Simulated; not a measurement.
**NiTe2 (Melonite): which magnetic order is lowest**

Aim: find out whether NiTe2 (Melonite) carries moments, and which collinear order costs least.

Calculated with an electronic-structure code; PBE with U = 6 eV on Ni d; plane-wave spin-polarised DFT, collinear, default PAW files, self-consistent single point.

The database entry behind the starting cell differs from later determinations by our own check (c about 0.7 % long), so it need not match the best structure at ambient conditions.

In doubt: warnings of the run leave room for a lower electronic state (step 5), so energies may not be the lowest and differences between runs may mislead.

### Step 1. The starting structure

The structure is trigonal, space group P-3m1 (No. 164). Conventional cell: a = 3.861 Å, b = 3.861 Å, c = 5.297 Å, α = 90.00°, β = 90.00°, γ = 120.00°. Ni has 6 Te at 2.59 Å nearest. Nearest to Te lie 3 Ni at 2.59 Å. Farther neighbours and most contacts between anions are not listed.

### Step 2. Start 1: ferro +

The density is converged from the given moments; the state reached depends on that start.

All moments start parallel, the simplest order.

Contents of input.yaml:

```yaml
crystal:
  lattice:
    - [3.861, 0.0, 0.0]
    - [-1.9305, 3.343724084, 0.0]
    - [0.0, 0.0, 5.297]
  atoms:
    - { symbol: Ni, position: [0.0, 0.0, 0.0], spin: 2.0 }
    - { symbol: Te, position: [0.3333333333, 0.6666666667, 0.25] }
    - { symbol: Te, position: [0.6666666667, 0.3333333333, 0.75] }
magnetization:
  spin_polarized: true
kpoints:
  mp_grid: { grid: [8, 8, 6] }
hamiltonian:
  xc: pbe
  hubbard: { sites: [{ species: Ni, l: d, u_eff: 6.0 }] }
scf:
  occupations: { method: fermi_dirac, width: 0.1 }
  lower_state_search: "off"
checkpoint:
  write: ground.run
  compress: false
  write_wavefunctions: false
  write_every: 100000
```

The run is started by

```
$ dft run input.yaml --threads 2 --pin off --max-ram 5120MiB --backend cpu --events-out ev --progress --plain --runs-dir out
```

Numbers of over 12 decimals in the logs are rounded to 6 here.

What it wrote:

```text
Ni: projections on atomic orbitals take those of the free atom [Ne] 3s2 3p6 3d8 4s2, of charge +0.00 (hamiltonian.pseudopotentials.projection_atoms); the dataset's partial waves leave at most 1.6e-6 of an orbital's norm unspanned inside its sphere
Te: projections on atomic orbitals take those of the free atom [Kr] 4d10 5s2 5p4, of charge +0.00 (hamiltonian.pseudopotentials.projection_atoms); the dataset's partial waves leave at most 7.8e-6 of an orbital's norm unspanned inside its sphere
Engine: dft, aarch64-unknown-linux-gnu
Pseudopotentials: kind: paw
Pseudopotential: Ni, paw, valence charge 18, recommended cutoff 420 eV (normal), Ni.paw
Pseudopotential: Te, paw, valence charge 16, recommended cutoff 420 eV (normal), Te.paw
Functional definition: PBE
  parameter kappa = 0.804
  parameter beta = 0.066725
  exchange = pbe_x(kappa = kappa, mu = beta*pi^2/3)
  correlation = pbe_c(beta = beta)
Crystal: 3 atoms, lattice volume = 68.385 Å³
Basis set: ecut = 420 eV, 1325 PW (Γ)
Bands: 32, of which v1, the nominal top of the filled ones, is band 25 counted from 1 (24 counted from 0)
Symmetry: 12 space group operations
Space group: P-3m1 (ITA 164), of the structure as read, at distance tolerance 4.1e-5 Å
Magnetic group: BNS 164.85 (UNI 1315), of the structure as read, at distance tolerance 4.1e-5 Å
k-points: 50 of 384
Non-local potential: Ni, projectors of the file, l = 0: 3, l = 1: 2, l = 2: 3, l = 3: 1
Non-local potential: Te, projectors of the file, l = 0: 2, l = 1: 2, l = 2: 2, l = 3: 2
PAW form: soft (Blöchl's): semilocal exchange-correlation on the pseudo side does not see the compensation charge
PAW one-centre angular grid: Ni, 590 points (default); XC on 64 Gauss nodes
PAW one-centre angular grid: Te, 590 points (default); XC on 64 Gauss nodes
Initial density: superposition of atomic densities (chi_scale 0.1, normalization cell)
Starting moments: Σ|m| = 2 μB on 1 of 3 sites
Initial wavefunctions: pseudopotential atomic-orbital guess
Functional: x = pbe(κ = 0.804, μ = 0.219515), c = pbe(β = 0.066725)
SCF iter   1: F=—  HF=-19798.796174 eV  |F-HF|=—  |Δ(HF+E_count)|=         —  Δρ=1.76e-1 (↑2.03e-2 ↓1.76e-1)  dr2=1.91e1  dr2_m=5.57e0  M=0.207 μB ∫|m|=0.381 μB  β_m=0.30  ethr=3.10e-3  ⟨swp⟩=6.8  Hψ=13503  notcnv=0  defer=28
preconditioner: auto → Kerker (q_TF=auto, 2.590 Å⁻¹)  [metal: Δε(μ)=0.024 eV  Ē_g=11.053 eV  σ=0.100 eV  W_gap=0.06  n_scr=22 (ndim 8)  ℏωp=21.1 eV  f_vac=0.004  D(μ)=1.54/eV (n_scr^D=8)]
spin=Collinear: Kerker preconditioning applied to the charge; magnetization (m = ρ↑ − ρ↓) channel mixes plain (no charge-response kernel on spin).
SCF iter   2: F=—  HF=-19797.392186 eV  |F-HF|=—  |Δ(HF+E_count)|=    1.40e0  Δρ=7.92e-2 (↑7.92e-2 ↓6.34e-2)  dr2=1.32e0  dr2_m=2.96e0  M=0.541 μB ∫|m|=0.891 μB  β_m=0.30  ethr=3.10e-3  ⟨swp⟩=3.5  Hψ=7691  notcnv=0  defer=100
Mixer restart at iter 2: flushing history
spin-set hold released at iteration 2 (the charge has settled, or the pull on large starting moments outlasts its swing): the magnetisation degrees of freedom join the quasi-Newton model from the next iteration; the mixer history was flushed
SCF iter   3: F=—  HF=-19797.562815 eV  |F-HF|=—  |Δ(HF+E_count)|=   1.71e-1  Δρ=7.18e-2 (↑4.76e-2 ↓7.18e-2)  dr2=1.92e0  dr2_m=2.15e0  M=0.423 μB ∫|m|=0.702 μB  β_m=0.65  ethr=2.63e-3  ⟨swp⟩=2.0  Hψ=5331  notcnv=0  defer=100
SCF iter   4: F=—  HF=-19797.764813 eV  |F-HF|=—  |Δ(HF+E_count)|=   2.02e-1  Δρ=4.20e-2 (↑4.20e-2 ↓1.25e-2)  dr2=7.00e-1  dr2_m=2.53e-1  M=0.417 μB ∫|m|=0.725 μB  β_m=0.75  ethr=2.63e-3  ⟨swp⟩=3.0  Hψ=4497  notcnv=0  defer=100
SCF iter   5: F=—  HF=-19797.779408 eV  |F-HF|=—  |Δ(HF+E_count)|=   1.46e-2  Δρ=2.31e-2 (↑1.44e-2 ↓2.31e-2)  dr2=6.64e-1  dr2_m=1.33e-2  M=0.344 μB ∫|m|=0.602 μB  β_m=0.87  ethr=1.40e-3  ⟨swp⟩=2.2  Hψ=5846  notcnv=0  defer=100
SCF iter   6: F=—  HF=-19797.729278 eV  |F-HF|=—  |Δ(HF+E_count)|=   5.01e-2  Δρ=3.74e-3 (↑3.74e-3 ↓3.51e-3)  dr2=3.29e-2  dr2_m=2.74e-5  M=0.315 μB ∫|m|=0.530 μB  β_m=0.80  ethr=1.33e-3  ⟨swp⟩=2.0  Hψ=4387  notcnv=0  defer=100
SCF iter   7: F=—  HF=-19797.733605 eV  |F-HF|=—  |Δ(HF+E_count)|=   4.33e-3  Δρ=4.25e-3 (↑3.48e-3 ↓4.25e-3)  dr2=3.71e-2  dr2_m=1.05e-4  M=0.313 μB ∫|m|=0.529 μB  β_m=0.90  ethr=6.58e-5  ⟨swp⟩=1.0  Hψ=3982  notcnv=0  defer=100
SCF iter   8: F=—  HF=-19797.731002 eV  |F-HF|=—  |Δ(HF+E_count)|=   2.60e-3  Δρ=3.70e-4 (↑1.72e-4 ↓3.70e-4)  dr2=1.87e-4  dr2_m=1.54e-5  M=0.327 μB ∫|m|=0.554 μB  β_m=0.87  ethr=6.58e-5  ⟨swp⟩=1.7  Hψ=3412  notcnv=0  defer=100
SCF iter   9: F=—  HF=-19797.731231 eV  |F-HF|=—  |Δ(HF+E_count)|=   2.29e-4  Δρ=7.93e-4 (↑1.11e-4 ↓7.93e-4)  dr2=4.24e-4  dr2_m=8.25e-5  M=0.332 μB ∫|m|=0.562 μB  β_m=0.87  ethr=3.75e-7  ⟨swp⟩=2.1  Hψ=5233  notcnv=0  defer=100
SCF iter  10: F=—  HF=-19797.731347 eV  |F-HF|=—  |Δ(HF+E_count)|=   1.17e-4  Δρ=4.93e-4 (↑1.98e-4 ↓4.93e-4)  dr2=6.22e-5  dr2_m=7.35e-5  M=0.337 μB ∫|m|=0.572 μB  β_m=0.93  ethr=3.75e-7  ⟨swp⟩=2.0  Hψ=3946  notcnv=0  defer=100
SCF iter  11: F=—  HF=-19797.731501 eV  |F-HF|=—  |Δ(HF+E_count)|=   1.53e-4  Δρ=3.13e-4 (↑3.13e-4 ↓9.35e-5)  dr2=3.89e-5  dr2_m=2.48e-5  M=0.345 μB ∫|m|=0.590 μB  β_m=0.97  ethr=1.24e-7  ⟨swp⟩=2.7  Hψ=6031  notcnv=0  defer=100
SCF iter  12: F=—  HF=-19797.731624 eV  |F-HF|=—  |Δ(HF+E_count)|=   1.24e-4  Δρ=2.25e-4 (↑6.25e-5 ↓2.25e-4)  dr2=4.97e-5  dr2_m=5.60e-6  M=0.366 μB ∫|m|=0.638 μB  β_m=0.98  ethr=7.77e-8  ⟨swp⟩=3.0  Hψ=6282  notcnv=0  defer=100
SCF iter  13: F=—  HF=-19797.731634 eV  |F-HF|=—  |Δ(HF+E_count)|=   9.32e-6  Δρ=3.58e-5 (↑3.08e-5 ↓3.58e-5)  dr2=1.24e-6  dr2_m=5.49e-7  M=0.361 μB ∫|m|=0.626 μB  β_m=0.99  ethr=7.77e-8  ⟨swp⟩=2.0  Hψ=5017  notcnv=0  defer=100
SCF iter  14: F=—  HF=-19797.731636 eV  |F-HF|=—  |Δ(HF+E_count)|=   1.91e-6  Δρ=2.03e-5 (↑1.49e-5 ↓2.03e-5)  dr2=4.05e-7  dr2_m=1.40e-7  M=0.364 μB ∫|m|=0.632 μB  β_m=1.00  ethr=2.48e-9  ⟨swp⟩=2.7  Hψ=6053  notcnv=0  defer=100
SCF iter  15: F=—  HF=-19797.731636 eV  |F-HF|=—  |Δ(HF+E_count)|=   5.68e-7  Δρ=8.41e-6 (↑8.41e-6 ↓8.18e-6)  dr2=1.63e-7  dr2_m=9.42e-11  M=0.363 μB ∫|m|=0.630 μB  β_m=0.92  ethr=8.11e-10  ⟨swp⟩=2.2  Hψ=5536  notcnv=0  defer=100
SCF iter  16: F=—  HF=-19797.731636 eV  |F-HF|=—  |Δ(HF+E_count)|=   1.71e-8  Δρ=9.08e-6 (↑6.89e-6 ↓9.08e-6)  dr2=1.46e-7  dr2_m=8.16e-10  M=0.363 μB ∫|m|=0.630 μB  β_m=0.74  ethr=2.00e-10  ⟨swp⟩=2.9  Hψ=6452  notcnv=0
iter 17 met the thresholds in force, and the SCF goes on: an eigenvalue changes by 1.40 meV, over its tolerance of 0.50 meV (output.eigenvalues, Limitations)
SCF iter  17: F=-19797.731636 eV  HF=-19797.731636 eV  |F-HF|=4.22e-8  |Δ(HF+E_count)|=   1.05e-8  Δρ=4.58e-6 (↑4.58e-6 ↓4.06e-6)  dr2=4.58e-8  dr2_m=7.67e-11  M=0.363 μB ∫|m|=0.630 μB  β_m=0.87  ethr=2.00e-10  ⟨swp⟩=1.0  Hψ=6709  notcnv=0
SCF iter  18: F=-19797.731636 eV  HF=-19797.731636 eV  |F-HF|=5.02e-9  |Δ(HF+E_count)|=  1.82e-10  Δρ=1.51e-6 (↑1.47e-6 ↓1.51e-6)  dr2=5.13e-9  dr2_m=2.50e-12  M=0.363 μB ∫|m|=0.630 μB  ethr=9.17e-11  ⟨swp⟩=1.0  Hψ=6721  notcnv=0
SCF 1 converged in 18 iterations: F = -19797.731636 eV  dr2 = 5.13e-9
  greatest PAW one-centre occupation: 1.002 electrons in one spin orbital (limit 2), on the Ni atom at site 0 (counted from 0), in its partial waves of l = 1
SCF converged after 18 iterations
an eigenvalue changed by more than its tolerance at an iteration that met the thresholds in force, so the SCF went on 1 time: the last check found none over its tolerance
Magnetization: 0.3628 μB (25.1814 up, 24.8186 down)
Absolute magnetization: 0.6328 μB (∫|ρ↑−ρ↓|, with the PAW one-centre terms)
Spin contamination: 0.1049 ħ² per cell (⟨S²⟩ above its minimum at these occupations)
Per-site moments (μB) at R_I (Å): [(0.458750, 1.069541), (-0.027981, 1.069541), (-0.027981, 1.069541)]
Free energy (F): -19797.731636 eV
Harris-Foulkes:  -19797.731636 eV  (|F-HF|=5.02e-9)
Internal energy: -19797.682815 eV  (E = F + TS)
E sigma→0 (E₀):  -19797.707225 eV
Entropy (-TS):   -0.048822 eV (-16.274 meV/atom)
Fermi energy:    12.141610 eV
--- Per-component energies (eV) ---
  E_band       = -824.097573
  E_kinetic    = 647.876976
  E_local      = -7050.801001  (includes V_loc(G=0)·N_el)
  E_nonlocal   = 24.271647
  E_hartree    = 3597.184595
  E_xc         = -333.473300
  E_vxc        = -317.835511  (∫ρ·V_xc dr)
  E_hubbard    = 2.349516  (on-site DFT+U / exact-exchange correction)
  E_vhub       = -22.208220  (the Hubbard potential's part of the band-sum identity)
  E_paw        = -10962.564407  (= ΣΔE_a)
  E_vpaw       = -1299.764567  (= ΣTr[D̂ρ^β])
  E_aug_tail   = 0.000191  (compensation charges beyond the density's cutoff)
  E_ewald      = -5722.527031
  E_smearing   = -0.048822  (= −TS)
  E_closure    = 0.000000  (closes the sum)
  Σ components = -19797.731636   (vs F -19797.731636, Δ=0.00e0)
Occupation matrices written to <dir>
```

Wall time 9.4 s (2 threads of Arm Neoverse V2, shared host); peak memory 0.47 GiB.

Site moment by atom:

```
atom  site moment (μB)
 Ni1             0.459
 Te2            -0.028
 Te3            -0.028
```

The run ends ferromagnetic, with moments up to 0.459 μB.

### Step 3. Start 2: antiferro q=(0,1/2,1/2) +−

Wavevectors q are in fractions of the reciprocal vectors of the first cell as typed.

Now an order with opposed moments, at the same cutoff and smearing.

This order needs a doubled cell of 6 atoms.

input.yaml, the sections that differ from step 2:

```yaml
crystal:
  lattice:
    - [3.861, 0.0, 0.0]
    - [-3.861, 6.687448168, 0.0]
    - [-1.9305, 3.343724084, 5.297]
  atoms:
    - { symbol: Ni, position: [0.0, 0.0, 0.0], spin: 2.0 }
    - { symbol: Ni, position: [0.0, 0.5, 0.0], spin: -2.0 }
    - { symbol: Te, position: [0.3333333333, 0.2083333333, 0.25] }
    - { symbol: Te, position: [0.3333333333, 0.7083333333, 0.25] }
    - { symbol: Te, position: [0.6666666667, 0.7916666666, 0.75] }
    - { symbol: Te, position: [0.6666666667, 0.2916666666, 0.75] }
kpoints:
  mp_grid: { grid: [10, 5, 10] }
# magnetization, hamiltonian, scf, checkpoint: as in step 2
```

What it wrote:

```text
[...]
Crystal: 6 atoms, lattice volume = 136.770 Å³
Basis set: ecut = 420 eV, 2657 PW (Γ)
Bands: 63, of which v1, the nominal top of the filled ones, is band 50 counted from 1 (49 counted from 0)
Symmetry: 4 space group operations
[...]
k-points: 141 of 500
[...]
Starting moments: Σ|m| = 4 μB on 2 of 6 sites
Starting magnetic order: antiferromagnet; a translation exchanges its spin sublattices: spin-degenerate at every k-point
[...]
SCF iter   1: F=—  HF=-39597.576328 eV  |F-HF|=—  |Δ(HF+E_count)|=         —  Δρ=1.24e-1 (↑1.24e-1 ↓1.24e-1)  dr2=3.79e1  dr2_m=1.10e1  M=0.000 μB ∫|m|=0.777 μB  β_m=0.30  ethr=3.10e-3  ⟨swp⟩=6.6  Hψ=34253  notcnv=0  defer=168
[...]
SCF iter  32: F=-39595.445625 eV  HF=-39595.445625 eV  |F-HF|=1.55e-8  |Δ(HF+E_count)|=   2.18e-9  Δρ=1.92e-6 (↑1.92e-6 ↓1.92e-6)  dr2=1.95e-8  dr2_m=5.88e-11  M=0.000 μB ∫|m|=0.004 μB  ethr=2.55e-12  ⟨swp⟩=1.0  Hψ=36040  notcnv=0
SCF 1 converged in 32 iterations: F = -39595.445625 eV  dr2 = 1.95e-8
[...]
SCF converged after 32 iterations
[...]
Magnetization: 0.0000 μB (50.0000 up, 50.0000 down)
Absolute magnetization: 0.0043 μB (∫|ρ↑−ρ↓|, with the PAW one-centre terms)
[...]
Per-site moments (μB) at R_I (Å): [(-0.00157024, 1.069541), (0.00157024, 1.069541), (-4.96097345622093e-5, 1.069541), (4.960973456220923e-5, 1.069541), (-4.960973456230309e-5, 1.069541), (4.960973456230306e-5, 1.069541)]
Free energy (F): -39595.445625 eV
[...]
Internal energy: -39595.338579 eV  (E = F + TS)
E sigma→0 (E₀):  -39595.392102 eV
Entropy (-TS):   -0.107046 eV (-17.841 meV/atom)
Fermi energy:    12.124619 eV
[...]
Occupation matrices written to <dir>
```

Elapsed: 1.9 min, on 2 threads; peak memory 1.8 GiB; 3.7 min of CPU time.

Site moment by atom:

```
atom  site moment (μB)
 Ni1           -0.0016
 Ni2            0.0016
 Te3            0.0000
 Te4            0.0000
 Te5            0.0000
 Te6            0.0000
```

The run ends non-magnetic by the rule used here (no moment over 0.15 μB; the largest is 0.002), 2.94 meV an atom above the first run in free energy.

### Step 4. Run 3 (antiferro q=(0,0,1/2) +−)

The density is converged from the given moments; the state reached depends on that start.

The cell is doubled to 6 atoms to hold this order.

This run holds the same structure in another cell (b 7.722 → 3.861 Å, c 6.555 → 10.594 Å, α 53.9 → 90.0°, β 107.1 → 90.0°).

input.yaml, the sections that differ from step 3:

```yaml
crystal:
  lattice:
    - [3.861, 0.0, 0.0]
    - [-1.9305, 3.343724084, 0.0]
    - [0.0, 0.0, 10.594]
  atoms:
    - { symbol: Ni, position: [0.0, 0.0, 0.0], spin: 2.0 }
    - { symbol: Ni, position: [0.0, 0.0, 0.5], spin: -2.0 }
    - { symbol: Te, position: [0.3333333333, 0.6666666667, 0.125] }
    - { symbol: Te, position: [0.3333333333, 0.6666666667, 0.625] }
    - { symbol: Te, position: [0.6666666667, 0.3333333333, 0.375] }
    - { symbol: Te, position: [0.6666666667, 0.3333333333, 0.875] }
kpoints:
  mp_grid: { grid: [8, 8, 3] }
# magnetization, hamiltonian, scf, checkpoint: as in step 3
```

What it wrote:

```text
[...]
Crystal: 6 atoms, lattice volume = 136.770 Å³
Basis set: ecut = 420 eV, 2687 PW (Γ)
Bands: 63, of which v1, the nominal top of the filled ones, is band 50 counted from 1 (49 counted from 0)
[... 1 set-up line left out ...]
[...]
k-points: 25 of 192
[...]
Starting moments: Σ|m| = 4 μB on 2 of 6 sites
[...]
Free energy (F): -39595.444112 eV
[...]
Internal energy: -39595.326484 eV  (E = F + TS)
E sigma→0 (E₀):  -39595.385298 eV
Entropy (-TS):   -0.117628 eV (-19.605 meV/atom)
Fermi energy:    12.093870 eV
[...]
Occupation matrices written to <dir>
[key lines of the parts left out:]
SCF converged after 17 iterations
Magnetization: 0.0000 μB (50.0000 up, 50.0000 down)
```

The job ended after 9.7 s (2 threads; peak memory 0.66 GiB).

The site moment vanishes on all atoms.

The run ends non-magnetic by the rule used here (no moment over 0.15 μB; the largest is 0.000), 3.19 meV an atom above the first run in free energy.

### Step 5. Order 4, typed as antiferro q=(0,1/2,0) +−

This order needs a doubled cell of 6 atoms.

This run holds the same structure in another cell (b 3.861 → 7.722 Å, c 10.594 → 5.297 Å).

input.yaml, the sections that differ from step 4:

```yaml
crystal:
  lattice:
    - [3.861, 0.0, 0.0]
    - [-3.861, 6.687448168, 0.0]
    - [0.0, 0.0, 5.297]
  atoms:
    - { symbol: Ni, position: [0.0, 0.0, 0.0], spin: 2.0 }
    - { symbol: Ni, position: [0.0, 0.5, 0.0], spin: -2.0 }
    - { symbol: Te, position: [0.3333333333, 0.3333333334, 0.25] }
    - { symbol: Te, position: [0.3333333333, 0.8333333333, 0.25] }
    - { symbol: Te, position: [0.6666666667, 0.1666666666, 0.75] }
    - { symbol: Te, position: [0.6666666667, 0.6666666666, 0.75] }
kpoints:
  mp_grid: { grid: [8, 4, 6] }
# magnetization, hamiltonian, scf, checkpoint: as in step 4
```

What it wrote:

```text
[...]
Crystal: 6 atoms, lattice volume = 136.770 Å³
Basis set: ecut = 420 eV, 2663 PW (Γ)
Bands: 63, of which v1, the nominal top of the filled ones, is band 50 counted from 1 (49 counted from 0)
[... 1 set-up line left out ...]
[...]
k-points: 66 of 192
[...]
Starting moments: Σ|m| = 4 μB on 2 of 6 sites
[...]
Free energy (F): -39595.444112 eV
[...]
Internal energy: -39595.326484 eV  (E = F + TS)
E sigma→0 (E₀):  -39595.385298 eV
Entropy (-TS):   -0.117628 eV (-19.605 meV/atom)
Fermi energy:    12.093863 eV
[...]
Occupation matrices written to <dir>
[key lines of the parts left out:]
SCF converged after 31 iterations
Magnetization: -0.0000 μB (50.0000 up, 50.0000 down)
```

It took 96 s on 2 threads; peak memory 1.1 GiB.

The run ends non-magnetic by the rule used here (no moment over 0.15 μB; the largest is 0.000), 3.19 meV an atom above the first run in free energy.

### Step 6. The states side by side

Lowest of the starts tried; no proof of the ground state; «order kept» is no where a typed moment turned over or fell under 0.15 μB. Ranking, by row:

```
               typed order    final state  order kept  energy over the lowest (meV an atom)  energy (meV a magnetic atom)  largest moment (μB)  net moment (μB a cell)  atoms
                   ferro +  ferromagnetic         yes                                     0                             0                0.459                   0.363      3
antiferro q=(0,1/2,1/2) +-   non-magnetic          no                                 2.941                         8.824                0.002                       0      6
  antiferro q=(0,1/2,0) +-   non-magnetic          no                                 3.193                          9.58                    0                       0      6
  antiferro q=(0,0,1/2) +-   non-magnetic          no                                 3.193                          9.58                    0                       0      6
```

### Step 7. Summary of results

```json
{"lowest state found": "ferromagnetic (typed ferro +)", "largest site moment in that state": "0.459 μB", "net moment a cell in that state": "0.36 μB", "next state": "non-magnetic, 8.82 meV a magnetic atom higher"}
```

Of the runs that finished, the ferromagnetic state from the start «ferro +» lies lowest, with moments up to 0.459 μB, 8.8 meV a magnetic atom below the next, a non-magnetic state. That difference is the free energy gained by forming the moments at this smearing; at zero width it is larger. 3 of 4 starts lost or turned typed moments, so their energies belong to the state reached, not the one typed. These are free energies at a smearing of 0.1 eV.

**Limits.** The k meshes of the cells are not all equivalent, which blurs small differences. Only free energies at a smearing of 0.1 eV are compared; with states at the Fermi level the differences shift at zero width. Only the starts of this study were tried, which is no proof of the ground state: further patterns and wavevectors are not in the ranking. The cell is a database entry; whether it is the phase that this substance takes at low temperature was not checked, so the results belong to this structure alone. The program's own search for lower states was off in the run that this rests on. This state has no gap, for one spin at least. Whether the real crystal is a metal was not checked: correlation or a distortion that this level or cell lacks can open a gap in such compounds, and a U can create order in a metal.

[Logs and program files are shortened in this print: banners, set-up blocks, solver, clock and traceback lines can be left out without a mark of their own.]

[Logs are printed without paths, hosts, clocks, repeated set-up lines and the standing remarks that a program may print on its own settings, such as how far it seeks lower states.]

[Hosts, paths, dates, database ids (printed as entryN), source tags and the programs' standing remarks are cut or masked in the printed files.]

[Where a cell is said to come from a database of computed structures, the database is the Materials Project.]
